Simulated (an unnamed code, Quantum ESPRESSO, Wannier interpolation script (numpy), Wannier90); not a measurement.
# Berry curvature and Hall response of TiAu, part 2 of 3

Wanted: a Wannier model of TiAu with spin–orbit coupling, checked against the run, and its Hall response.

unnamed code; PBE, plane waves, spinors with spin–orbit coupling; Wannier interpolation.

So far. Step 2 (Self-consistent run): The run ends ferromagnetic, in the typed pattern. Step 3 (Wannier functions): The run wrote the overlaps, projections and energies for the next step.

### Step 4. Interpolation on dense meshes

Level of this step: Wannier interpolation of PBE plane-wave DFT on spinors with spin-orbit coupling, norm-conserving fully relativistic potentials; rigid bands, intrinsic parts; majority spin along the axis (Wannier interpolation script (numpy)).

The Berry curvature peaks sharply where spin–orbit coupling splits states near the Fermi energy, so the sum is repeated on finer meshes, and a temperature smooths the occupation step.

A script picks the subspace from the projections, lowers the spread by a short descent, and takes spin and orbital operators from the orthonormalised projections. Pairs of states closer than 0.02 eV are damped in the spin and orbital sums (the key broadening serves the optics alone). Meshes are rounded to multiples of the Wannier mesh, and the results are averaged over the point group, which imposes its zeros and equalities. The tops of the windows are set anew from the energies on the Wannier mesh. The key l_leaves_out drops the listed p shells from the orbital operator. Vectors are given as (σ_yz, σ_zx, σ_xy). The axis is that of the majority spin, which the programs print as a positive magnetization (up less down electrons); the magnetic moment of electrons points against their spin, so papers that count along it give the other sign.

berry.in reads:

```
seed = w
model = projections
fermi_energy = 17.74412
temperature = 100
threads = 4
electrons = 30
moments = -0.000 -0.000 0.637  -0.000 0.000 0.637  0.000 -0.000 0.027  0.000 0.000 0.027
meshes = 9 12 9  18 24 18  27 36 27
reduce_mesh = true
outer_window = 8.76 55.17
frozen_window = 8.76 19.74
subspace_iterations = 15
spread_steps = 150
start = atomic
l_leaves_out = 3 4 9 10  # p shells of the metals
broadening = 0.1
plane = -0.5 -0.0 -0.5  1 0 0  0 0 1
plane_points = 61
node_window = 0.2
node_mesh = 10
tight_binding_limit = true
bands_file = bands.tsv
path = 0 0 0  0.5 0 0  0.5 0.5 0  0 0.5 0  0 0 0  0 0 0.5
check_window = 1.5
```

Run with:

```bash
> python berry.py berry.in
```

Log:

```text
Wannier interpolation of Berry-phase quantities

 bands 168, functions 72, k-points 36 (3 4 3), neighbours 6
 states in the outer window: 130 to 135; frozen: 37 to 42
 subspace: Omega_I = 57.2821 A^2 after 15 iterations; least singular value of the projections 6.05e-02; spread descent 150 steps; share on the trial orbitals 0.9872
 total spread 73.6195 A^2
   n      centre (A)                     spread (A^2)
   1    1.4692   -0.6320    4.3492     1.2400
   2    0.7378   -0.4955    4.4004     1.2423
   3    3.1844    0.6633    0.6266     1.2374
   4    3.9226    0.3787    0.5136     1.2091
   5    1.6099   -0.0332    3.4920     1.1683
   6    0.6612   -0.0173    3.5148     1.1676
[...]
sums are averaged over 8 operations of the point group (4 with time reversal)
 Fermi level of the model for 30 electrons at 100 K: 17.7169 eV (-27 meV from the typed one)

 bands on the path within 1.5 eV of the Fermi level: miss against the run's own, r.m.s. 8.4 meV, largest 42 meV (1800 levels)
 model ready after 54 s

 anomalous Hall conductivity at the Fermi level (S/cm)
   mesh            T = 0: yz          zx          xy    |  T: yz          zx          xy       seconds   points summed
    9   12    9          0.0         0.0       414.3  |         0.0         0.0        24.8       4.4       972
   18   24   18          0.0         0.0       229.7  |         0.0         0.0        41.4       9.9      2304
   27   36   27          0.0         0.0        59.2  |         0.0         0.0        41.9      19.6      4500
 mesh 9 12 9: spin Hall z:xy x:yz y:zx     -19.3     -72.8     141.9; orbital    2262.5    1608.5    1671.7; Nernst   0.000   0.000  -0.155
 mesh 18 24 18: spin Hall z:xy x:yz y:zx     -77.5    -164.4     107.5; orbital    2342.3    1433.1    1685.8; Nernst   0.000   0.000   1.001
 mesh 27 36 27: spin Hall z:xy x:yz y:zx       0.1    -214.6     125.1; orbital    2353.0    1375.7    1720.6; Nernst   0.000   0.000  -0.091
 without the off-diagonal position elements, mesh 18 24 18, at T:         0.0         0.0        48.4
 largest part removed by the averaging on the shifted mesh 9 12 9 (noise of model and mesh): ahc 179, shc 550, ohc 1871

 at the Fermi level, T = 100 K: states below 29.995, density of states 2.984 /eV a cell
 anomalous Nernst conductivity yz zx xy (A/(m K)):     0.000     0.000    -0.091
 plasma energies xx yy zz (eV):    2.886    4.646    2.789
 spin moment of the model (muB):    0.000    0.000    1.826
 orbital moment about the atoms (muB):   0.0000   0.0000   0.0190
 spin Hall conductivity ((hbar/e) S/cm); rows current, columns field
   x         0.0        0.0        0.0
             0.0        0.0     -214.6
             0.0      -88.3        0.0
   y         0.0        0.0     -213.2
             0.0        0.0        0.0
           125.1        0.0        0.0
   z         0.0        0.1        0.0
           204.4        0.0        0.0
             0.0        0.0        0.0
 orbital (atom-centred) Hall conductivity ((hbar/e) S/cm); rows current, columns field
   x         0.0        0.0        0.0
             0.0        0.0     1375.7
             0.0    -1735.6        0.0
   y         0.0        0.0    -2361.2
             0.0        0.0        0.0
          1720.6        0.0        0.0
   z         0.0     2353.0        0.0
         -2263.2        0.0        0.0
             0.0        0.0        0.0
[...]
curvature map on 61 x 61 points: largest |Omega| x y z (A^2)      262.0      135.0       83.5

 touching points of neighbouring bands within 0.2 eV: 34 found (29 s; the search isn't exhaustive)
    k (fractional)              lower band  E-EF (eV)  Chern number
   0.0508   0.2679  -0.4899       27      -0.090 line or unresolved
  -0.0250  -0.3873  -0.3835       28      -0.190 line or unresolved
  -0.3991   0.4256   0.4129       28      -0.103       -1
  -0.4982  -0.2704   0.4526       29      -0.065 line or unresolved
  -0.3046  -0.4013   0.0067       31      -0.016 line or unresolved
  -0.0147   0.4181   0.4672       29      -0.108 line or unresolved
   0.4251   0.0359  -0.0014       29       0.072 line or unresolved
   0.2604  -0.0125   0.4830       32       0.162 line or unresolved
  -0.4319  -0.4537   0.2927       32       0.198 line or unresolved
  -0.3134  -0.0074   0.1019       30       0.024 line or unresolved
   0.0183  -0.3228   0.4946       27      -0.013 line or unresolved
   0.3126  -0.0146  -0.1020       30       0.023 line or unresolved
   0.1226  -0.4801  -0.4854       31       0.178 line or unresolved
   0.4153   0.4992  -0.2716       32       0.102 line or unresolved
  -0.1696  -0.2553   0.4766       28      -0.102 line or unresolved
   0.3143  -0.0003   0.0991       30       0.022 line or unresolved
  -0.3978  -0.4891  -0.4978       29       0.004 line or unresolved
   0.3172  -0.4904  -0.4994       29      -0.082 line or unresolved
  -0.4159   0.0463   0.0322       30       0.093       -1
  -0.4007   0.4280  -0.4149       28      -0.091       +1
   0.2451  -0.4930  -0.4960       30       0.053 line or unresolved
  -0.3146  -0.0003  -0.0991       30       0.023 line or unresolved
  -0.2410  -0.4176  -0.4970       27      -0.157 line or unresolved
   0.3238   0.4154  -0.0047       31      -0.105 line or unresolved
  -0.3154   0.4839   0.4996       29      -0.074 line or unresolved
   0.4141   0.4586  -0.2560       32       0.129 line or unresolved
   0.2902  -0.3866  -0.0025       31       0.081 line or unresolved
   0.4325  -0.4737   0.3065       32       0.168 line or unresolved
   0.3280  -0.4076  -0.4953       29       0.018 line or unresolved
   0.4026   0.0180   0.0443       30       0.114 line or unresolved
  -0.2449   0.4976   0.4949       30       0.053 line or unresolved
   0.3673   0.4828   0.3256       31       0.175       +1
  -0.1282  -0.4711  -0.4782       31       0.178 line or unresolved
  -0.4176   0.0309  -0.0339       30       0.123 line or unresolved

 done after 148 s
```

It took 2.5 min on 4 threads of Arm Neoverse V1, shared host; peak memory 0.84 GiB.

Counting electrons on the dense mesh moves the Fermi energy by -27 meV from the typed one; the mesh and smearing of the self-consistent run and the miss of the model all enter. All sums of the script use the moved value.

The model follows the run's bands within 1.5 eV of the Fermi energy to 8.4 meV r.m.s. and 42 meV at worst, inside the 50 and 400 meV that were set as limits.

Wannier model against the run's bands. Electronic bands along the path, in eV, zero at the Fermi level of the self-consistent run; # counts the bands kept:

```csv
point,#22,#23,#24,#25,#26,#27,#28,#29
Γ,-0.50,-0.45,-0.35,-0.25,0.41,0.62,0.67,1.32
0.47 of the way,-0.64,-0.59,-0.30,-0.06,0.32,0.62,0.86,1.24
X,-0.19,-0.08,-0.08,0.16,0.17,0.53,0.55,0.85
0.47 of the way,-0.40,-0.03,-0.02,0.22,0.23,0.72,0.74,1.06
S,-1.20,-0.92,-0.91,-0.72,-0.71,-0.03,-0.02,1.08
0.47 of the way,-1.05,-0.97,-0.95,-0.40,-0.29,-0.11,0.77,0.93
Y,-1.02,-0.80,-0.74,-0.59,-0.17,0.09,0.61,0.86
0.53 of the way,-0.90,-0.47,-0.21,0.49,0.66,0.82,1.10,1.26
Γ,-0.50,-0.45,-0.35,-0.25,0.41,0.62,0.67,1.32
0.53 of the way,-0.67,-0.66,-0.52,-0.31,0.26,0.47,0.57,1.47
Z,-0.78,-0.74,-0.63,-0.36,0.18,0.33,0.47,0.80
```

The same for DFT:

```csv
point,#22,#23,#24,#25,#26,#27,#28,#29
Γ,-0.51,-0.45,-0.35,-0.25,0.40,0.62,0.67,1.32
X,-0.19,-0.06,-0.06,0.15,0.15,0.55,0.55,0.85
S,-1.21,-0.91,-0.91,-0.72,-0.72,-0.03,-0.03,1.09
Y,-1.02,-0.80,-0.74,-0.59,-0.17,0.09,0.61,0.86
Γ,-0.51,-0.45,-0.35,-0.25,0.40,0.62,0.67,1.32
Z,-0.77,-0.75,-0.62,-0.34,0.17,0.34,0.48,0.84
```

On the meshes from coarse to fine the Hall conductivity along the spin axis at 100 K reads 25, 41 and 42 S/cm. The last step changes it by about 1 %.

On the meshes from coarse to fine the spin Hall component z:xy at 100 K reads -19, -78 and 0 (hbar/e) S/cm. The value is small, and the last step changes it by about 78.

T = 100 K, mesh [27, 36, 27]. The anomalous Hall conductivity, xy by shift of the Fermi energy, zero at the neutral filling:

shift of the Fermi energy (eV), anomalous Hall conductivity, xy (S/cm) and a bar from the least value:
```
    -1.50         32 ##################
    -1.40       -116 #################
    -1.30       -322 ##############
    -1.20       1003 ##############################
    -1.10        912 #############################
    -1.00        288 #####################
    -0.90        229 #####################
    -0.80       -120 #################
    -0.65       -245 ###############
    -0.55        129 ####################
    -0.45       -404 #############
    -0.35       -177 ################
    -0.25        208 #####################
    -0.15        -62 #################
    -0.05          1 ##################
     0.00         42 ###################
     0.05         50 ###################
     0.15       -975 ######
     0.25      -1514 
     0.35      -1056 #####
     0.45       -307 ##############
     0.55        248 #####################
     0.65        581 #########################
     0.80        477 ########################
     0.90        574 #########################
     1.00        587 #########################
     1.10        743 ###########################
     1.20        703 ##########################
     1.30        110 ###################
     1.40       -173 ################
     1.50       -281 ###############
```

T = 100 K, mesh [27, 36, 27]. The spin Hall conductivity, z:xy by shift of the Fermi energy, zero at the neutral filling:

shift of the Fermi energy (eV), spin Hall conductivity, z:xy ((hbar/e) S/cm) and a bar from the least value:
```
    -1.50        470 ##################
    -1.40        539 ####################
    -1.35        600 ######################
    -1.25        843 #############################
    -1.20        895 ##############################
    -1.10        678 ########################
    -1.00        219 ###########
    -0.95         90 #######
    -0.85         74 #######
    -0.75        116 ########
    -0.70         21 #####
    -0.60         73 #######
    -0.55         35 ######
    -0.45       -133 #
    -0.35        -44 ####
    -0.30        -84 ##
    -0.20        -20 ####
    -0.10        -49 ###
    -0.05        -56 ###
     0.00          0 #####
     0.05        138 #########
     0.10        260 ############
     0.20        588 #####################
     0.30        586 #####################
     0.35        478 ##################
     0.45        161 #########
     0.55        117 ########
     0.60         -2 #####
     0.70         68 #######
     0.75        153 #########
     0.85        -12 ####
     0.95          9 #####
     1.00          5 #####
     1.10         27 ######
     1.20        198 ##########
     1.25        218 ###########
     1.35         66 #######
     1.40        -99 ##
     1.50       -170
```

Sign(Ω) log10(1 + |Ω|/Å²), Ω along z of the filled states over k along [1.0, 0.0, 0.0] and k along [0.0, 0.0, 1.0].

Ten even steps from '_' (-0.89) to '@' (0.58), each cell a mean:
```
++++++++++++++++====++++++++====++++++++====++++++++++++++++
++++++++++++++++====++++++++====++++++++====++++++++++++++++
++++++++++++++++--==++++++++++++++++++++==--++++++++++++++++
++++++++++++++++--++++++++++++++++++++++==--++++++++++++++++
++++++++++++++++==++++++++++++++++++++++====++++++++++++++++
++++++********++==++++++++++++++++++++++++==++++++++++++++++
**************++++++++++++++++++++++++++++====++++++++++****
**************++++++++++++++++**++++++++++++++++++++++******
######==--****++++++++++++++++**++++++++++++**##++--==++**##
%%##--__..==****++++++++++++++**++++++++++++**%%--__--######
@@##++++++**%%**++++++++++++++**++++++++++++##@@##==**++##%%
@@##++++++++%%**++++++++++++++****++++++++++##@@%%++**++##@@
%%%%##--..==++**++++++++++++++****++++++++****@@==____--##%%
######++==####**++++++++++++******++++++++++****==--==**####
************##++++++++++++++******++++++++++++++++++++******
**************++++++++++++++****++++++++++++++++++++++******
++++************==++++++++++++++++++++++++==++++++++++++++++
++++++++********==++++++++++++++++++++++++==++++++++++++++++
++++++++++++**++--++++++++++++++++++++++++==++++++++++++++++
++++++++++++++++====++++++++====++++++++==--++++++++++++++++
++++++++++++++++====++++++++====++++++++====++++++++++++++++
++++++++++++++++====++++++++====++++++++====++++++++++++++++
```
Columns: k along [1.0, 0.0, 0.0] from -0.5 to 0.5; rows upwards: k along [0.0, 0.0, 1.0] from -0.5 to 0.5.

Touching points found near the Fermi energy:

```csv
k1,k2,k3,lower band of the model,E - EF (eV),Chern number (0: line or unresolved)
0.0508,0.2679,-0.4899,27,-0.09,0
-0.025,-0.3873,-0.3835,28,-0.19,0
-0.3991,0.4256,0.4129,28,-0.103,-1
-0.4982,-0.2704,0.4526,29,-0.065,0
-0.3046,-0.4013,0.0067,31,-0.016,0
-0.0147,0.4181,0.4672,29,-0.108,0
0.4251,0.0359,-0.0014,29,0.072,0
0.2604,-0.0125,0.483,32,0.162,0
-0.4319,-0.4537,0.2927,32,0.198,0
-0.3134,-0.0074,0.1019,30,0.024,0
0.0183,-0.3228,0.4946,27,-0.013,0
0.3126,-0.0146,-0.102,30,0.023,0
0.1226,-0.4801,-0.4854,31,0.178,0
0.4153,0.4992,-0.2716,32,0.102,0
-0.1696,-0.2553,0.4766,28,-0.102,0
0.3143,-3.00e-4,0.0991,30,0.022,0
-0.3978,-0.4891,-0.4978,29,0.004,0
0.3172,-0.4904,-0.4994,29,-0.082,0
-0.4159,0.0463,0.0322,30,0.093,-1
-0.4007,0.428,-0.4149,28,-0.091,1
0.2451,-0.493,-0.496,30,0.053,0
-0.3146,-3.00e-4,-0.0991,30,0.023,0
-0.241,-0.4176,-0.497,27,-0.157,0
0.3238,0.4154,-0.0047,31,-0.105,0
-0.3154,0.4839,0.4996,29,-0.074,0
0.4141,0.4586,-0.256,32,0.129,0
0.2902,-0.3866,-0.0025,31,0.081,0
0.4325,-0.4737,0.3065,32,0.168,0
0.328,-0.4076,-0.4953,29,0.018,0
0.4026,0.018,0.0443,30,0.114,0
-0.2449,0.4976,0.4949,30,0.053,0
0.3673,0.4828,0.3256,31,0.175,1
-0.1282,-0.4711,-0.4782,31,0.178,0
-0.4176,0.0309,-0.0339,30,0.123,0
```

Lorentzian half width 0.1 eV; sound only where both levels lie in the frozen window. Interband conductivity against photon energy:

```csv
photon energy (eV),Re xx (S/cm),Re yy (S/cm),Re zz (S/cm),Re xy (S/cm),Im xy (S/cm)
0.000,2620,2291,2488,-136,0
0.500,4786,4976,3727,-207,-232
1.000,5336,5194,4373,36,-287
1.500,4945,3902,4261,95,-85
2.000,5097,3979,5007,101,-38
2.500,5005,5562,5549,102,-17
3.000,4453,5610,4089,64,9
3.500,4028,4229,3445,30,22
4.000,4663,5204,4201,67,25
4.500,5946,6556,6117,9,98
5.000,7824,6792,7655,-23,-26
5.500,9015,6718,8034,116,18
6.000,8001,6478,6962,-26,136
```

[end of part 2 of 3]

[Logs and program files are shortened in this print: banners, set-up blocks, solver, clock and traceback lines can be left out without a mark of their own.]

[Logs are printed without paths, hosts, clocks, repeated set-up lines and the standing remarks that a program may print on its own settings, such as how far it seeks lower states.]

[Hosts, paths, dates, database ids (printed as entryN), source tags and the programs' standing remarks are cut or masked in the printed files.]

[Where a cell is said to come from a database of computed structures, the database is the Materials Project.]

[Lattice constants of own cells that a recipe calls measured were typed without a cited source.]

[This study's Quantum ESPRESSO runs used version 7.5.]
